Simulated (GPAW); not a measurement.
# Second-order optical response of ZnO (zincite)

How strongly does ZnO (zincite) double the frequency of light?

Method: DFT, LDA, plane-wave PAW (GPAW data sets), scalar-relativistic, independent-particle second-harmonic generation, in GPAW 26.7.0.

## 1. Set-up

Symmetry: P6_3mc, No. 186, hexagonal system. The conventional cell has a = 3.249 Å, b = 3.249 Å, c = 5.206 Å, α = 90.00°, β = 90.00°, γ = 120.00°. Nearest to Zn lie 4 O at 1.97 to 1.98 Å. O has 4 Zn at 1.97 to 1.98 Å nearest. Farther neighbours and most contacts between anions are not listed.

## 2. Ground state

First the ground state: is it a metal or has it a gap?

This step: DFT, LDA, plane-wave PAW (GPAW data sets), scalar-relativistic, ground state (GPAW 26.7.0).

The input, gs.py:

```python
from ase import Atoms
from ase.dft.bandgap import bandgap
from gpaw import GPAW, PW, FermiDirac

atoms = Atoms(['Zn', 'Zn', 'O', 'O'],
              cell=[[3.249307999988, 0.000000000000, 0.000000000000],
                    [-1.624653999994, 2.813983272710, 0.000000000000],
                    [0.000000000000, 0.000000000000, 5.205709000000]],
              scaled_positions=[[0.666666666667, 0.333333333333, 0.000000000000],
                                [0.333333333333, 0.666666666667, 0.500000000000],
                                [0.333333333333, 0.666666666667, 0.879010000000],
                                [0.666666666667, 0.333333333333, 0.379010000000]],
              pbc=[True, True, True])
atoms.calc = GPAW(mode=PW(400), xc='LDA', kpts={'size': (9, 9, 5), 'gamma': True},
                  occupations=FermiDirac(0.05), maxiter=150, txt='gs.txt')
print('energy (eV)', atoms.get_potential_energy())
print('Fermi level (eV)', atoms.calc.get_fermi_level())
print('valence electrons', atoms.calc.get_number_of_electrons())
print('gap (eV)', bandgap(atoms.calc, output=None)[0])
print('direct gap (eV)', bandgap(atoms.calc, direct=True, output=None)[0])
atoms.calc.write('gs.gpw')
```

Launch:

```
OMP_NUM_THREADS=1 python gs.py
```

Numbers of over 12 decimals in the logs are rounded to 6 here.

The program printed:

```text
__  _  _
 | _ |_)|_||  |
 |__||  | ||/\| - 26.7.0

Versions:
  Python: 3.12.14
  ASE:    3.29.0
  Numpy:  2.5.5
  Scipy:  1.18.1
  Libxc:  7.0.0

Input parameters:
  mode=PW(ecut=400.0),
  kpts=MonkhorstPack(size=(9, 9, 5), gamma=True),
  maxiter=150,
  occupations=Occupations(name='fermi-dirac', width=0.05, fixmagmom=False),
  xc=XC(name='LDA')

Diagonalizing LCAO Hamiltonian
Converting LCAO to pw mode

        O

[...]
|         10 |        -0.844 |     2.000 |
|         11 |        -0.844 |     2.000 |
[...]
|         24 |        17.418 |     0.000 |
|         25 |        17.418 |     0.000 |

Gap: 0.571 eV
Transition (v -> c):
  (s=0, k=0, n=17, [0.00, 0.00, 0.00]) -> (s=0, k=0, n=18, [0.00, 0.00, 0.00])
No difference between direct/indirect transitions

--- standard output ---
energy (eV) -18.001717
Fermi level (eV) 3.864896
valence electrons 36.0
gap (eV) 0.571223
direct gap (eV) 0.571223
[key lines of the parts left out:]
Converged in 9 steps
Free energy:     -18.001731
dipole moment: (-0.000028, 0.000017, -8.230705)  # |e|*Ang
```

Run time: 16 s. Hardware: 1 thread of Arm Neoverse V2, shared host; peak memory 0.15 GiB.

This step gave:

```
energy                 : -18.00 eV
Fermi energy           : 3.865 eV
gap on the k-mesh      : 0.5712 eV
direct gap on the mesh : 0.5712 eV
electrons              : 36
```

There is a gap, 0.57 eV on this mesh (points off the mesh can give less).

## 3. Momentum matrix elements

Second-order sums need momentum matrix elements between all pairs of bands on a mesh that isn't folded by the point group.

This step: DFT, LDA, plane-wave PAW (GPAW data sets), scalar-relativistic, bands at fixed density, momentum matrix elements (GPAW 26.7.0).

The input, nlo.py:

```python
from ase.dft.bandgap import bandgap
from gpaw import GPAW, FermiDirac
from gpaw.nlopt.matrixel import make_nlodata

calc = GPAW('gs.gpw').fixed_density(kpts={'size': (10, 10, 6), 'gamma': False}, nbands=40, convergence={'bands': 34},
                                    occupations=FermiDirac(0.001), symmetry={'point_group': False, 'time_reversal': True}, txt='nlo.txt')
print('gap (eV)', bandgap(calc, output=None)[0])
print('direct gap (eV)', bandgap(calc, direct=True, output=None)[0])
print('top band over the Fermi level (eV)', min(calc.get_eigenvalues(kpt=k)[33] for k in range(len(calc.get_ibz_k_points()))) - calc.get_fermi_level())
calc.write('nlo.gpw', mode='all')
make_nlodata('nlo.gpw', ni=6, nf=34).write('mml.npz')
```

Launch:

```
OMP_NUM_THREADS=1 python nlo.py
```

The program printed:

```text
Diagonalizing LCAO Hamiltonian
Converting LCAO to pw mode
convergence criteria:
- Maximum integral of absolute [eigenst]ate change: 4e-08 eV^2 / valence electron
maximum number of iterations: 150

SCF iterations
|iter     |      energy | eigst |  dens |
|iter:   1||             | +2.83 |       |
|iter:   2||             | +1.94 |       |
|iter:   3||             | +1.40 |       |
[...]
|iter:  21||             | -6.60 |       |
|iter:  22||             | -7.05 |       |
|iter:  23||             | -7.46c|       |
SCF steps: 23
  __  _  _
 | _ |_)|_||  |
[...]
Versions:
  Python: 3.12.14
  ASE:    3.29.0
  Numpy:  2.5.5
  Scipy:  1.18.1
  Libxc:  7.0.0

Input parameters:
  mode=PW(ecut=400.0),
  convergence={'bands': 34},
  gpts=array([15, 15, 25]),
  kpts=MonkhorstPack(size=(10, 10, 6), gamma=False),
  maxiter=150,
  nbands=40,
  occupations=Occupations(name='fermi-dirac', width=0.001, fixmagmom=False),
  parallel={},
  symmetry=Symmetry(point_group=False),
  xc=XC(name='LDA')

--- standard output ---
gap (eV) 1.063073
direct gap (eV) 1.063073
top band over the Fermi level (eV) 22.926169
At least 0.02 GB of memory is required on master.
Calculating momentum matrix elements for spin channel 0.
13.640285s |----------------------------------------| Time: 6.705s
```

Run time: 5.1 min. Hardware: 1 thread; peak memory 0.42 GiB.

Read-outs, printed or worked out from the files:

```
direct gap on the mesh : 1.063 eV
```

## 4. Second-harmonic generation

χ(2) couples two photons to one and vanishes in a crystal with a centre of inversion.

This step: DFT, LDA, plane-wave PAW (GPAW data sets), scalar-relativistic, independent-particle second-harmonic generation (GPAW 26.7.0).

The input, shg.py:

```python
import numpy as np
from gpaw.mpi import world
from gpaw.nlopt.basic import NLOData
from gpaw.nlopt.shg import get_shg

nlodata = NLOData.load('mml.npz', comm=world)
w = np.linspace(0.05, 6, 121)
for pol in ['xxz', 'zxx', 'zzz']:
    x = get_shg(nlodata, freqs=w, eta=0.1, pol=pol, eshift=1.0, gauge='lg', out_name=f'shg_{pol}.npy')
    np.savetxt(f'shg_{pol}.txt', np.c_[w, x[1].real * 1e12, x[1].imag * 1e12], fmt='%.5g', header='eV, Re and Im chi(2) in pm/V')
```

Launch:

```
OMP_NUM_THREADS=1 python shg.py
```

The program printed:

```text

--- standard output ---
Calculating SHG spectrum (in 1 cores).
Calculation in the lg gauge for element xxz.
At least 64.60 MB of memory is required.
57.617569s |----------------------------------------| Time: 28.740s

Calculating SHG spectrum (in 1 cores).
Calculation in the lg gauge for element zxx.
At least 64.60 MB of memory is required.
57.860970s |----------------------------------------| Time: 28.833s

Calculating SHG spectrum (in 1 cores).
Calculation in the lg gauge for element zzz.
At least 64.60 MB of memory is required.
58.119822s |----------------------------------------| Time: 28.898s
```

It took 87 s on 1 thread; peak memory 0.11 GiB.

Read-outs, printed or worked out from the files:

```
largest chi(2) component at low energy : 16.40 pm/V
largest chi(2) at a resonance          : 125.9 pm/V
```

Sum at mesh points, not converged in k. Table of |χ(2)(−2ω;ω,ω)| by pump photon energy:

| pump photon energy (eV) | xxz (pm/V) | zxx (pm/V) | zzz (pm/V) |
| --- | --- | --- | --- |
| 0.25 | 13.0 | 17.5 | 2.55 |
| 0.50 | 15.1 | 21.9 | 2.44 |
| 0.75 | 21.2 | 36.3 | 2.11 |
| 1.00 | 43.1 | 109 | 23.8 |
| 1.25 | 19.5 | 56.9 | 39.9 |
| 1.50 | 10.8 | 2.86 | 32.2 |
| 1.75 | 5.39 | 3.91 | 19.3 |
| 2.00 | 6.48 | 10.7 | 14.9 |
| 2.25 | 6.79 | 3.75 | 25.7 |
| 2.50 | 3.32 | 8.91 | 19.1 |
| 2.75 | 4.08 | 5.86 | 15.4 |
| 3.00 | 2.58 | 10.2 | 23.6 |
| 3.25 | 4.54 | 10.4 | 21.2 |
| 3.50 | 7.42 | 6.55 | 19.9 |
| 3.75 | 4.19 | 9.49 | 22.6 |
| 4.00 | 8.28 | 5.27 | 24.3 |
| 4.25 | 5.45 | 16.6 | 34.3 |
| 4.50 | 10.6 | 10.8 | 22.3 |
| 4.75 | 14.8 | 12.0 | 36.6 |
| 5.00 | 10.5 | 6.90 | 49.7 |
| 5.25 | 16.7 | 12.9 | 35.5 |
| 5.50 | 8.16 | 7.60 | 34.6 |
| 5.75 | 10.2 | 11.4 | 19.8 |
| 6.00 | 27.0 | 17.4 | 9.89 |

## 5. Shift current

Without inversion, absorption moves charge within the cell, which gives a direct current under uniform light.

This step: DFT, LDA, plane-wave PAW (GPAW data sets), scalar-relativistic, independent-particle shift current (GPAW 26.7.0).

The input, shift.py:

```python
import numpy as np
from ase.units import Ha
from gpaw.mpi import world
from gpaw.nlopt.basic import NLOData
from gpaw.nlopt.shift import get_shift

nlodata = NLOData.load('mml.npz', comm=world)
w = np.linspace(0.0, 8, 121)
for pol in ['xxz', 'zxx', 'zzz']:
    x = get_shift(nlodata, freqs=w, eta=0.2, pol=pol, eshift=1.0 / Ha, Etol=0.01, out_name=f'shift_{pol}.npy')
    np.savetxt(f'shift_{pol}.txt', np.c_[w, x[1].real * 1e6], fmt='%.5g', header='eV, sigma in uA/V^2')
```

Launch:

```
OMP_NUM_THREADS=1 python shift.py
```

The program printed:

```text

--- standard output ---
Calculating shift current (in 1 cores).
Calculation for element xxz.
At least 64.60 MB of memory is required.
1.377439s |----------------------------------------| Time: 0.624s

Calculating shift current (in 1 cores).
Calculation for element zxx.
At least 64.60 MB of memory is required.
1.326084s |----------------------------------------| Time: 0.626s

Calculating shift current (in 1 cores).
Calculation for element zzz.
At least 64.60 MB of memory is required.
1.210213s |----------------------------------------| Time: 0.586s
```

Run time: 2.5 s. Hardware: 1 thread; peak memory 0.11 GiB.

Read-outs, printed or worked out from the files:

| Quantity | Value |
| --- | --- |
| largest shift conductivity in size | 7.399 uA/V² |

Sum at mesh points, not converged in k. The shift-current conductivity by photon energy; values in uA/V²:

| photon energy (eV) | xxz | zxx | zzz |
| --- | --- | --- | --- |
| 0.0 | 0 | 0 | 0 |
| 0.5 | -4.3e-4 | 0.0113 | -0.0204 |
| 1.0 | 0.00545 | 0.0299 | -0.0569 |
| 1.5 | 0.0484 | 0.0899 | -0.190 |
| 2.0 | 0.476 | 0.634 | -1.53 |
| 2.5 | 0.679 | 0.296 | -0.617 |
| 3.0 | -0.0902 | 0.223 | 1.13 |
| 3.5 | -0.137 | 0.154 | 0.974 |
| 4.0 | -0.535 | 0.114 | 0.719 |
| 4.5 | -0.758 | 0.112 | 1.01 |
| 5.0 | -2.15 | -0.558 | 0.700 |
| 5.5 | -3.58 | 0.679 | -0.761 |
| 6.0 | -4.80 | 0.0161 | -1.88 |
| 6.5 | -5.43 | 3.60 | -2.52 |
| 7.0 | -6.01 | 3.54 | -4.23 |
| 7.5 | -4.96 | 2.88 | -5.49 |
| 8.0 | -3.78 | 3.03 | -5.72 |

## 6. Scissors in SHG of 2 eV

The gap is opened by hand; the transitions move up and the static response falls.

This step: DFT, LDA, plane-wave PAW (GPAW data sets), scalar-relativistic, independent-particle second-harmonic generation (GPAW 26.7.0).

The input, shg.py:

```python
import numpy as np
from gpaw.mpi import world
from gpaw.nlopt.basic import NLOData
from gpaw.nlopt.shg import get_shg

nlodata = NLOData.load('mml.npz', comm=world)
w = np.linspace(0.05, 6, 121)
for pol in ['xxz', 'zxx']:
    x = get_shg(nlodata, freqs=w, eta=0.15, pol=pol, eshift=2.0, gauge='lg', out_name=f'shg_{pol}.npy')
    np.savetxt(f'shg_{pol}.txt', np.c_[w, x[1].real * 1e12, x[1].imag * 1e12], fmt='%.5g', header='eV, Re and Im chi(2) in pm/V')
```

Launch:

```
OMP_NUM_THREADS=1 python shg.py
```

The program printed:

```text

--- standard output ---
Calculating SHG spectrum (in 1 cores).
Calculation in the lg gauge for element xxz.
At least 64.60 MB of memory is required.
57.614636s |----------------------------------------| Time: 28.696s

Calculating SHG spectrum (in 1 cores).
Calculation in the lg gauge for element zxx.
At least 64.60 MB of memory is required.
57.947516s |----------------------------------------| Time: 28.998s
```

The job ended after 58 s (1 thread; peak memory 0.11 GiB).

Read-outs, printed or worked out from the files:

* largest chi(2) component at low energy: 6.255 pm/V
* largest chi(2) at a resonance: 46.81 pm/V

Sum at mesh points, not converged in k. The |χ(2)(−2ω;ω,ω)| by pump photon energy:

| pump photon energy (eV) | xxz (pm/V) | zxx (pm/V) |
| --- | --- | --- |
| 0.2 | 6.32 | 6.28 |
| 0.4 | 6.55 | 6.67 |
| 0.6 | 6.98 | 7.42 |
| 0.8 | 7.72 | 8.76 |
| 1.0 | 9.00 | 11.3 |
| 1.2 | 11.4 | 16.8 |
| 1.4 | 16.7 | 31.4 |
| 1.6 | 17.2 | 45.4 |
| 1.8 | 8.87 | 16.1 |
| 2.0 | 6.05 | 2.40 |
| 2.2 | 3.86 | 2.76 |
| 2.4 | 3.84 | 5.88 |
| 2.6 | 4.56 | 3.74 |
| 2.8 | 3.74 | 2.32 |
| 3.0 | 4.44 | 3.83 |
| 3.2 | 3.25 | 5.13 |
| 3.4 | 1.39 | 6.95 |
| 3.6 | 2.73 | 7.09 |
| 3.8 | 3.61 | 7.18 |
| 4.0 | 4.95 | 6.53 |
| 4.2 | 3.53 | 7.55 |
| 4.4 | 5.85 | 5.53 |
| 4.6 | 6.92 | 8.55 |
| 4.8 | 7.02 | 11.9 |
| 5.0 | 7.84 | 8.44 |
| 5.2 | 10.5 | 9.76 |
| 5.4 | 7.79 | 7.19 |
| 5.6 | 8.54 | 8.56 |
| 5.8 | 9.59 | 9.14 |
| 6.0 | 8.80 | 5.38 |

The low-energy χ(2) zxx goes from 16.4 to 6.17 pm/V, at about the same cost with the bands' step included (this step alone took 58 s, against 87 s).

## 7. Outcome

```
largest chi(2) component at low energy (second-harmonic generation, zxx, scissors 1 eV) : 16.4 pm/V
largest shift conductivity in size (shift current, scissors 1 eV)                       : 7.40 uA/V²
largest chi(2) component at low energy (scissors in SHG of 2 eV, xxz)                   : 6.26 pm/V
```

In words: χ(2) at low energy, read on the largest component that both runs hold, moves in “scissors in SHG of 2 eV” (-62 %). The largest component at low energy is 16.4 pm/V with a scissors shift of 1 eV; the highest resonance of the components run reaches 126 pm/V on the program's fine grid, a height that hangs on mesh and broadening. Heights and fine structure depend on the k-mesh and the broadening typed. These are independent-particle sums without local fields or excitons; the scissors shift is typed, and χ(2) falls as the gap grows. Second-order sums converge slowly in k, and this mesh is coarse, so single components can be off by a large factor.

[Machine, clock and banner lines and Python warnings are left out of the logs.]

[Logs are printed without paths, hosts, clocks, repeated set-up lines and the standing remarks that a program may print on its own settings, such as how far it seeks lower states.]

[Hosts, paths, dates, database ids (printed as entryN), source tags and the programs' standing remarks are cut or masked in the printed files.]
